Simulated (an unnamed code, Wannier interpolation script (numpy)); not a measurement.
## Strain and the Hall conductivities of LaAs

How sensitive is the Hall response of LaAs to the lattice?

Calculated with the unnamed code; PBE, plane waves, spinors with spin–orbit coupling; Wannier interpolation.

## Step 1: Set-up

Symmetry: Fm-3m, No. 225, cubic system. The conventional cell has a = 6.151 Å, b = 6.151 Å, c = 6.151 Å, α = 90.00°, β = 90.00°, γ = 90.00°. Nearest to La lie 6 As at 3.08 Å. As has 6 La at 3.08 Å nearest. Farther neighbours are not listed.

The cell is taken from the Crystallography Open Database. 

## Step 2: The state with spin–orbit coupling, the unnamed code

A spin Hall current needs spin–orbit coupling here, so the states are spinors from the start. The run fixes the density and the energy scale for the windows of the Wannier step. A path through the zone is solved too, as a test for the model.

The input, input.yaml:

```yaml
crystal:
  lattice:
    - [0.0, 3.0755, 3.0755]
    - [3.0755, 0.0, 3.0755]
    - [3.0755, 3.0755, 0.0]
  atoms:
    - { symbol: La, position: [0.5, 0.5, 0.5] }
    - { symbol: As, position: [0.0, 0.0, 0.0] }
kpoints:
  mp_grid: { grid: [6, 6, 6] }
  band_path:
    path:
      - [0.0, 0.0, 0.0]
      - [0.5, 0.0, 0.5]
      - [0.625, 0.25, 0.625]
      - [0.375, 0.375, 0.75]
      - [0.0, 0.0, 0.0]
      - [0.5, 0.5, 0.5]
    npoints: 15
scf:
  occupations: { method: fermi_dirac, width: 0.05 }
  n_extra_bands: 34
  max_iter: 120
hamiltonian:
  xc: pbe
magnetization:
  noncollinear: true
  spin_orbit: true
output:
  write_bands: true
  eigenvalues: true
checkpoint:
  write: ck
```

The run is started by

```
$ dft run input.yaml --threads 2 --pin off --max-ram 5120MiB --backend cpu --events-out ev --progress --plain --runs-dir out
```

Numbers of over 12 decimals in the logs are rounded to 6 here.

Log:

```text
scf.n_extra_bands = 34 over 26 filled bands (N_el = 26.0): the run solves 60 bands
Engine: dft, aarch64-unknown-linux-gnu
Pseudopotentials: kind: paw_fr
Pseudopotential: La, paw_fr, valence charge 11, recommended cutoff 420 eV (normal), La.paw#standard-fr
Pseudopotential: As, paw_fr, valence charge 15, recommended cutoff 420 eV (normal), As.paw#standard-fr
Functional definition: PBE
[...]
k-point 0: bands = [... 22 lower, 10.1646, 10.1646, 10.1646, 10.1646, 11.5985, 11.5985, 11.5985, 11.5985, ... 30 higher]
  k-point 1: bands = [... 22 lower, 9.3435, 9.3435, 9.4594, 9.4594, 11.6277, 11.6277, 11.9205, 11.9205, ... 30 higher]
  k-point 2: bands = [... 22 lower, 8.5205, 8.5205, 8.6209, 8.6209, 11.9167, 11.9167, 12.3392, 12.3392, ... 30 higher]
  k-point 15: bands = [... 22 lower, 8.7852, 8.7852, 9.0040, 9.0040, 11.3233, 11.3233, 12.3842, 12.3842, ... 30 higher]
[key lines of the parts left out:]
SCF converged after 8 iterations
Magnetization: |M| = 0.0000 μB,  M = (+0.0000, +0.0000, +0.0000) μB
Free energy (F): -11114.799144 eV
Fermi energy:    9.998593 eV
```

Elapsed: 22 s, on 2 threads of Arm Neoverse V1, shared host; peak memory 0.7 GiB; 44 s of CPU time.

Read from the output:

```yaml
fermi_energy: 9.999 eV
```

The run, held to time reversal, converged; its Fermi energy lies at 10.00 eV on this program's zero.

## Step 3: Overlaps and projections

The dense sums are done on a tight-binding model made from this coarse mesh. The frozen window covers the Fermi energy, where the model has to be best; the outer window reaches high to give the trial orbitals states to project on.

Trial orbitals: La 6s, La 6p, La 5d, La 4f, As 4s and As 4p (40 spinor functions). The windows are counted from the Fermi energy of the run before: outer to 26.3 eV above it, frozen to 3.0 eV.

input.yaml, the sections that differ from step 2:

```yaml
kpoints:
  mp_grid: { grid: [6, 6, 6] }
checkpoint:
  read: ck
output:
  wannier:
    kmesh: [4, 4, 4]
    projections:
      - { species: La, l: s, shell: 6 }
      - { species: La, l: p, shell: 6 }
      - { species: La, l: d, shell: 5 }
      - { species: La, l: f, shell: 4 }
      - { species: As, l: s, shell: 4 }
      - { species: As, l: p, shell: 4 }
    seedname: w
    disentanglement: { window: [-0.05, 36.3], frozen_window: [-0.05, 13.0] }
# crystal, scf, hamiltonian, magnetization: as in step 2
```

Log:

```text
La: projections on atomic orbitals take those of the free atom [Kr 4d10] 4f0 5s2 5p6 5d1 6s2, of charge +0.00 (hamiltonian.pseudopotentials.projection_atoms); the dataset's partial waves leave at most 8.5e-6 of an orbital's norm unspanned inside its sphere
[...]
k-point 0: bands = [... 22 lower, 10.1646, 10.1646, 10.1646, 10.1646, 11.5986, 11.5986, 11.5986, 11.5986, ... 30 higher]
  k-point 1: bands = [... 22 lower, 9.3435, 9.3435, 9.4593, 9.4593, 11.6277, 11.6277, 11.9206, 11.9206, ... 30 higher]
  k-point 2: bands = [... 22 lower, 8.5204, 8.5204, 8.6208, 8.6208, 11.9168, 11.9168, 12.3393, 12.3393, ... 30 higher]
  k-point 15: bands = [... 22 lower, 8.7852, 8.7852, 9.0040, 9.0040, 11.3233, 11.3233, 12.3843, 12.3843, ... 30 higher]
[key lines of the parts left out:]
SCF converged after 2 iterations
Magnetization: |M| = 0.0000 μB,  M = (+0.0000, +0.0000, +0.0000) μB
Free energy (F): -11114.799144 eV
Fermi energy:    9.998558 eV
```

Wall time 23 s (2 threads); peak memory 0.82 GiB.

The run wrote the overlaps, projections and energies for the next step.

## Step 4: Berry-phase sums

Now the model is summed over the zone. Several meshes show the convergence; the finer ones use the symmetry of the state to skip equivalent points.

A script picks the subspace from the projections, lowers the spread by a short descent, and takes spin and orbital operators from the orthonormalised projections. Pairs of states closer than 0.02 eV are damped in the spin and orbital sums (the key broadening serves the optics alone). Meshes are rounded to multiples of the Wannier mesh, and the results are averaged over the point group, which imposes its zeros and equalities. The tops of the windows are set anew from the energies on the Wannier mesh. 

The input, berry.in:

```
seed = w
model = projections
fermi_energy = 9.99859
temperature = 300
threads = 2
electrons = 8
meshes = 20 20 20  40 40 40  60 60 60
reduce_mesh = true
outer_window = -0.05 35.46
frozen_window = -0.05 13.00
subspace_iterations = 15
spread_steps = 150
start = atomic
broadening = 0.1
bands_file = bands.tsv
path = 0 0 0  0.5 0 0.5  0.625 0.25 0.625  0.375 0.375 0.75  0 0 0  0.5 0.5 0.5
check_window = 1.5
```

The run is started by

```
$ python berry.py berry.in
```

Log:

```text
Wannier interpolation of Berry-phase quantities

 bands 92, functions 40, k-points 64 (4 4 4), neighbours 8
 states in the outer window: 60 to 72; frozen: 20 to 26
 subspace: Omega_I = 42.5672 A^2 after 15 iterations; least singular value of the projections 7.68e-02; spread descent 23 steps; share on the trial orbitals 0.9895
 total spread 71.8159 A^2
   n      centre (A)                     spread (A^2)
   1    3.0755    3.0755    3.0755     3.3762
   2    3.0755    3.0755    3.0755     3.3762
   3    3.0755    3.0755    3.0755     3.8540
   4    3.0755    3.0755    3.0755     3.8540
   5    3.0755    3.0755    3.0755     3.8540
   6    3.0755    3.0755    3.0755     3.8540
[...]
sums are averaged over 96 operations of the point group (48 with time reversal)
 Fermi level of the model for 8 electrons at 300 K: 10.0431 eV (+44 meV from the typed one)

 bands on the path within 1.5 eV of the Fermi level: miss against the run's own, r.m.s. 18.7 meV, largest 83 meV (812 levels)
 model ready after 11 s

 anomalous Hall conductivity at the Fermi level (S/cm)
   mesh            T = 0: yz          zx          xy    |  T: yz          zx          xy       seconds   points summed
   20   20   20          0.0         0.0         0.0  |         0.0         0.0         0.0      15.3      8000
   40   40   40          0.0         0.0         0.0  |         0.0         0.0         0.0       5.9      3008
   60   60   60          0.0         0.0         0.0  |         0.0         0.0         0.0      14.6      7680
 mesh 20 20 20: spin Hall z:xy x:yz y:zx     -61.6     -61.6     -61.6; orbital    -261.8    -261.8    -261.8; Nernst   0.000   0.000   0.000
 mesh 40 40 40: spin Hall z:xy x:yz y:zx     -45.6     -45.6     -45.6; orbital    -267.6    -267.6    -267.6; Nernst   0.000   0.000   0.000
 mesh 60 60 60: spin Hall z:xy x:yz y:zx     -54.0     -54.0     -54.0; orbital    -266.6    -266.6    -266.6; Nernst   0.000   0.000   0.000
 largest part removed by the averaging on the shifted mesh 20 20 20 (noise of model and mesh): ahc 0, shc 0, ohc 6

 at the Fermi level, T = 300 K: states below 8.000, density of states 0.174 /eV a cell
[...]
plasma energies xx yy zz (eV):    1.093    1.093    1.093
[...]
spin Hall conductivity ((hbar/e) S/cm); rows current, columns field
   x         0.0        0.0        0.0
             0.0        0.0      -54.0
             0.0       54.0        0.0
   y         0.0        0.0       54.0
             0.0        0.0        0.0
           -54.0        0.0        0.0
   z         0.0      -54.0        0.0
            54.0        0.0        0.0
             0.0        0.0        0.0
 orbital (atom-centred) Hall conductivity ((hbar/e) S/cm); rows current, columns field
   x         0.0        0.0        0.0
             0.0        0.0     -266.6
             0.0      266.6        0.0
   y         0.0        0.0      266.6
             0.0        0.0        0.0
          -266.6        0.0        0.0
   z         0.0     -266.6        0.0
           266.6        0.0        0.0
             0.0        0.0        0.0
[...]
done after 47 s
```

The job ended after 47 s (2 threads; peak memory 0.43 GiB; 85 s of CPU time).

Counting electrons on the dense mesh moves the Fermi energy by +44 meV from the typed one; the mesh and smearing of the self-consistent run and the miss of the model all enter. All sums of the script use the moved value.

The model follows the run's bands within 1.5 eV of the Fermi energy to 19 meV r.m.s. and 83 meV at worst, inside the 50 and 400 meV that were set as limits.

On the meshes from coarse to fine the spin Hall component z:xy at 300 K reads -62, -46 and -54 (hbar/e) S/cm. The last step changes it by about 16 %, so the sum is not converged.

T = 300 K, mesh [60, 60, 60]. The spin Hall conductivity, z:xy = x:yz = y:zx by shift of the Fermi energy, zero at the neutral filling:

shift of the Fermi energy (eV), spin Hall conductivity, z:xy = x:yz = y:zx ((hbar/e) S/cm) and a bar from the least value:
```
    -1.50        128 ###########
    -1.40        242 #################
    -1.30        477 ##############################
    -1.20        423 ###########################
    -1.10        297 ####################
    -1.00        302 #####################
    -0.90        329 ######################
    -0.80        342 #######################
    -0.65        290 ####################
    -0.55        198 ###############
    -0.45         82 #########
    -0.35         10 #####
    -0.25        -25 ###
    -0.15        -73 
    -0.05        -59 #
     0.00        -54 #
     0.05        -55 #
     0.15        -58 #
     0.25        -51 #
     0.35        -44 ##
     0.45        -40 ##
     0.55        -38 ##
     0.65        -36 ##
     0.80        -35 ##
     0.90        -36 ##
     1.00        -38 ##
     1.10        -40 ##
     1.20        -44 ##
     1.30        -50 #
     1.40        -59 #
     1.50        -77
```

## Step 5: SCF on spinors, the unnamed code

The cell is changed (volume strain +0.030, counted from the unstrained cell), and the chain is run anew.

The cell differs from the one that the last finished run ended in (a 4.349 → 4.392 Å, b 4.349 → 4.392 Å, c 4.349 → 4.392 Å).

input.yaml, the sections that differ from step 3:

```yaml
crystal:
  lattice:
    - [0.0, 3.10595248, 3.10595248]
    - [3.10595248, 0.0, 3.10595248]
    - [3.10595248, 3.10595248, 0.0]
  atoms:
    - { symbol: La, position: [0.5, 0.5, 0.5] }
    - { symbol: As, position: [0.0, 0.0, 0.0] }
kpoints:
  mp_grid: { grid: [6, 6, 6] }
  band_path:
    path:
      - [0.0, 0.0, 0.0]
      - [0.5, 0.0, 0.5]
      - [0.625, 0.25, 0.625]
      - [0.375, 0.375, 0.75]
      - [0.0, 0.0, 0.0]
      - [0.5, 0.5, 0.5]
    npoints: 15
output:
  write_bands: true
  eigenvalues: true
checkpoint:
  write: ck
# scf, hamiltonian, magnetization: as in step 3
```

The run is started by

```
$ dft run input.yaml --threads 2 --pin off --max-ram 5120MiB --backend cpu --events-out ev --progress --plain --runs-dir out
```

Log:

```text
[...]
Crystal: 2 atoms, lattice volume = 59.926 Å³
Basis set: ecut = 420 eV, 1211 PW (Γ)
Bands: 60, of which v1, the nominal top of the filled ones, is band 26 counted from 1 (25 counted from 0)
Symmetry: 48 space group operations + 48 with time reversal
[...]
k-points: 16 of 216
Projection manifold: j_resolved (fully-relativistic pseudo-atomic orbitals)
[...]
k-point 0: bands = [... 22 lower, 9.7863, 9.7863, 9.7863, 9.7863, 11.2275, 11.2275, 11.2275, 11.2275, ... 30 higher]
  k-point 1: bands = [... 22 lower, 8.9958, 8.9958, 9.1108, 9.1108, 11.2404, 11.2404, 11.5258, 11.5258, ... 30 higher]
  k-point 2: bands = [... 22 lower, 8.2012, 8.2012, 8.3007, 8.3007, 11.5010, 11.5010, 11.8826, 11.8826, ... 30 higher]
  k-point 15: bands = [... 22 lower, 8.3988, 8.3988, 8.6375, 8.6375, 10.9414, 10.9414, 11.9183, 11.9183, ... 30 higher]
[key lines of the parts left out:]
SCF converged after 8 iterations
Magnetization: |M| = 0.0000 μB,  M = (+0.0000, +0.0000, +0.0000) μB
Free energy (F): -11114.803872 eV
Fermi energy:    9.634434 eV
```

The job ended after 23 s (2 threads; peak memory 0.72 GiB).

Numbers from this step:

- Fermi energy: 9.634 eV

The run, held to time reversal, converged; its Fermi energy lies at 9.63 eV on this program's zero.

## Step 6: Overlaps and projections

The Wannier step is made anew for this run.

Trial orbitals: La 6s, La 6p, La 5d, La 4f, As 4s and As 4p (40 spinor functions). The windows are counted from the Fermi energy of the run before: outer to 25.8 eV above it, frozen to 3.0 eV.

input.yaml, the sections that differ from step 5:

```yaml
kpoints:
  mp_grid: { grid: [6, 6, 6] }
checkpoint:
  read: ck
output:
  wannier:
    kmesh: [4, 4, 4]
    projections:
      - { species: La, l: s, shell: 6 }
      - { species: La, l: p, shell: 6 }
      - { species: La, l: d, shell: 5 }
      - { species: La, l: f, shell: 4 }
      - { species: As, l: s, shell: 4 }
      - { species: As, l: p, shell: 4 }
    seedname: w
    disentanglement:
      window: [-0.35, 35.42]
      frozen_window: [-0.35, 12.63]
      conv_tol: 1.0e-07
      mix: 1.0
    minimise: true
    conv_tol: 1.0e-05
    max_iter: 1500
    write_tb: true
# crystal, scf, hamiltonian, magnetization: as in step 5
```

Log:

```text
[...]
Crystal: 2 atoms, lattice volume = 59.926 Å³
Basis set: ecut = 420 eV, 1211 PW (Γ)
Bands: 60, of which v1, the nominal top of the filled ones, is band 26 counted from 1 (25 counted from 0)
Symmetry: 48 space group operations + 48 with time reversal
[...]
k-points: 16 of 216
Projection manifold: j_resolved (fully-relativistic pseudo-atomic orbitals)
[...]
WARN: <dir> 472 periodic images of 472 elements of H(R) lie 4.88e-4 to 1.95e-3 Å beyond their element's nearest image, near the 9.77e-4 Å window within which an element is shared among its images; whether they share it moves the interpolated H(k) by 4.5e-2 eV (Frobenius norm, root mean square over the Brillouin zone); at the model's own mesh points H(k) does not change
[key lines of the parts left out:]
SCF converged after 2 iterations
Magnetization: |M| = 0.0000 μB,  M = (+0.0000, +0.0000, +0.0000) μB
Free energy (F): -11114.803872 eV
Fermi energy:    9.634401 eV
```

The job ended after 34 s (2 threads; peak memory 0.82 GiB; 62 s of CPU time).

Read from the output:

| Quantity | Value |
| --- | --- |
| gauge-invariant spread | 41.89 Å² |
| total spread | 51.68 Å² |
| line searches of the spread | 62 |
| subspace iterations | 50 |
| mean miss of frozen states between mesh points | 0.004055 eV |

## Step 7: Berry-phase sums

The script again builds its own model from the overlaps and sums it.

The input, berry.in:

```
seed = w
model = projections
fermi_energy = 9.63443
temperature = 300
threads = 2
electrons = 8
meshes = 20 20 20  40 40 40  60 60 60
reduce_mesh = true
outer_window = -0.35 34.59
frozen_window = -0.35 12.63
subspace_iterations = 15
spread_steps = 150
start = atomic
l_leaves_out = 2  # p shells of the metals
broadening = 0.1
bands_file = bands.tsv
path = 0 0 0  0.5 0 0.5  0.625 0.25 0.625  0.375 0.375 0.75  0 0 0  0.5 0.5 0.5
check_window = 1.5
```

The run is started by

```
$ python berry.py berry.in
```

Log:

```text
Wannier interpolation of Berry-phase quantities

 bands 92, functions 40, k-points 64 (4 4 4), neighbours 8
 states in the outer window: 60 to 72; frozen: 20 to 26
 subspace: Omega_I = 42.7996 A^2 after 15 iterations; least singular value of the projections 8.20e-02; spread descent 23 steps; share on the trial orbitals 0.9899
 total spread 72.3273 A^2
   n      centre (A)                     spread (A^2)
   1    3.1060    3.1060    3.1060     3.4128
   2    3.1060    3.1060    3.1060     3.4128
   3    3.1060    3.1060    3.1060     3.9053
   4    3.1060    3.1060    3.1060     3.9053
   5    3.1060    3.1060    3.1060     3.9053
   6    3.1060    3.1060    3.1060     3.9053
[...]
sums are averaged over 96 operations of the point group (48 with time reversal)
 Fermi level of the model for 8 electrons at 300 K: 9.6850 eV (+51 meV from the typed one)

 bands on the path within 1.5 eV of the Fermi level: miss against the run's own, r.m.s. 17.8 meV, largest 81 meV (828 levels)
 model ready after 12 s

 anomalous Hall conductivity at the Fermi level (S/cm)
   mesh            T = 0: yz          zx          xy    |  T: yz          zx          xy       seconds   points summed
   20   20   20          0.0         0.0         0.0  |         0.0         0.0         0.0      16.4      8000
   40   40   40          0.0         0.0         0.0  |         0.0         0.0         0.0       6.5      3008
   60   60   60          0.0         0.0         0.0  |         0.0         0.0         0.0      15.8      7680
 mesh 20 20 20: spin Hall z:xy x:yz y:zx     -27.2     -27.2     -27.2; orbital    -290.1    -290.1    -290.1; Nernst   0.000   0.000   0.000
 mesh 40 40 40: spin Hall z:xy x:yz y:zx     -13.2     -13.2     -13.2; orbital    -297.6    -297.6    -297.6; Nernst   0.000   0.000   0.000
 mesh 60 60 60: spin Hall z:xy x:yz y:zx     -20.2     -20.2     -20.2; orbital    -297.5    -297.5    -297.5; Nernst   0.000   0.000   0.000
 largest part removed by the averaging on the shifted mesh 20 20 20 (noise of model and mesh): ahc 0, shc 1, ohc 2

 at the Fermi level, T = 300 K: states below 8.000, density of states 0.153 /eV a cell
[...]
plasma energies xx yy zz (eV):    0.973    0.973    0.973
[...]
spin Hall conductivity ((hbar/e) S/cm); rows current, columns field
   x         0.0        0.0        0.0
             0.0        0.0      -20.2
             0.0       20.2        0.0
   y         0.0        0.0       20.2
             0.0        0.0        0.0
           -20.2        0.0        0.0
   z         0.0      -20.2        0.0
            20.2        0.0        0.0
             0.0        0.0        0.0
 orbital (atom-centred) Hall conductivity ((hbar/e) S/cm); rows current, columns field
   x         0.0        0.0        0.0
             0.0        0.0     -297.5
             0.0      297.5        0.0
   y         0.0        0.0      297.5
             0.0        0.0        0.0
          -297.5        0.0        0.0
   z         0.0     -297.5        0.0
           297.5        0.0        0.0
             0.0        0.0        0.0
[...]
done after 50 s
```

It took 51 s on 2 threads; peak memory 0.43 GiB; 91 s of CPU time.

Counting electrons on the dense mesh moves the Fermi energy by +51 meV from the typed one; the mesh and smearing of the self-consistent run and the miss of the model all enter. All sums of the script use the moved value.

The model follows the run's bands within 1.5 eV of the Fermi energy to 18 meV r.m.s. and 81 meV at worst, inside the 50 and 400 meV that were set as limits.

On the meshes from coarse to fine the spin Hall component z:xy at 300 K reads -27, -13 and -20 (hbar/e) S/cm. The value is small, and the last step changes it by about 7.

(Part 1 of 2 ends here.)

[Logs and program files are shortened in this print: banners, set-up blocks, solver, clock and traceback lines can be left out without a mark of their own.]

[Logs are printed without paths, hosts, clocks, repeated set-up lines and the standing remarks that a program may print on its own settings, such as how far it seeks lower states.]

[Hosts, paths, dates, database ids (printed as entryN), source tags and the programs' standing remarks are cut or masked in the printed files.]

[Where a cell is said to come from a database of computed structures, the database is the Materials Project.]

[Lattice constants of own cells that a recipe calls measured were typed without a cited source.]
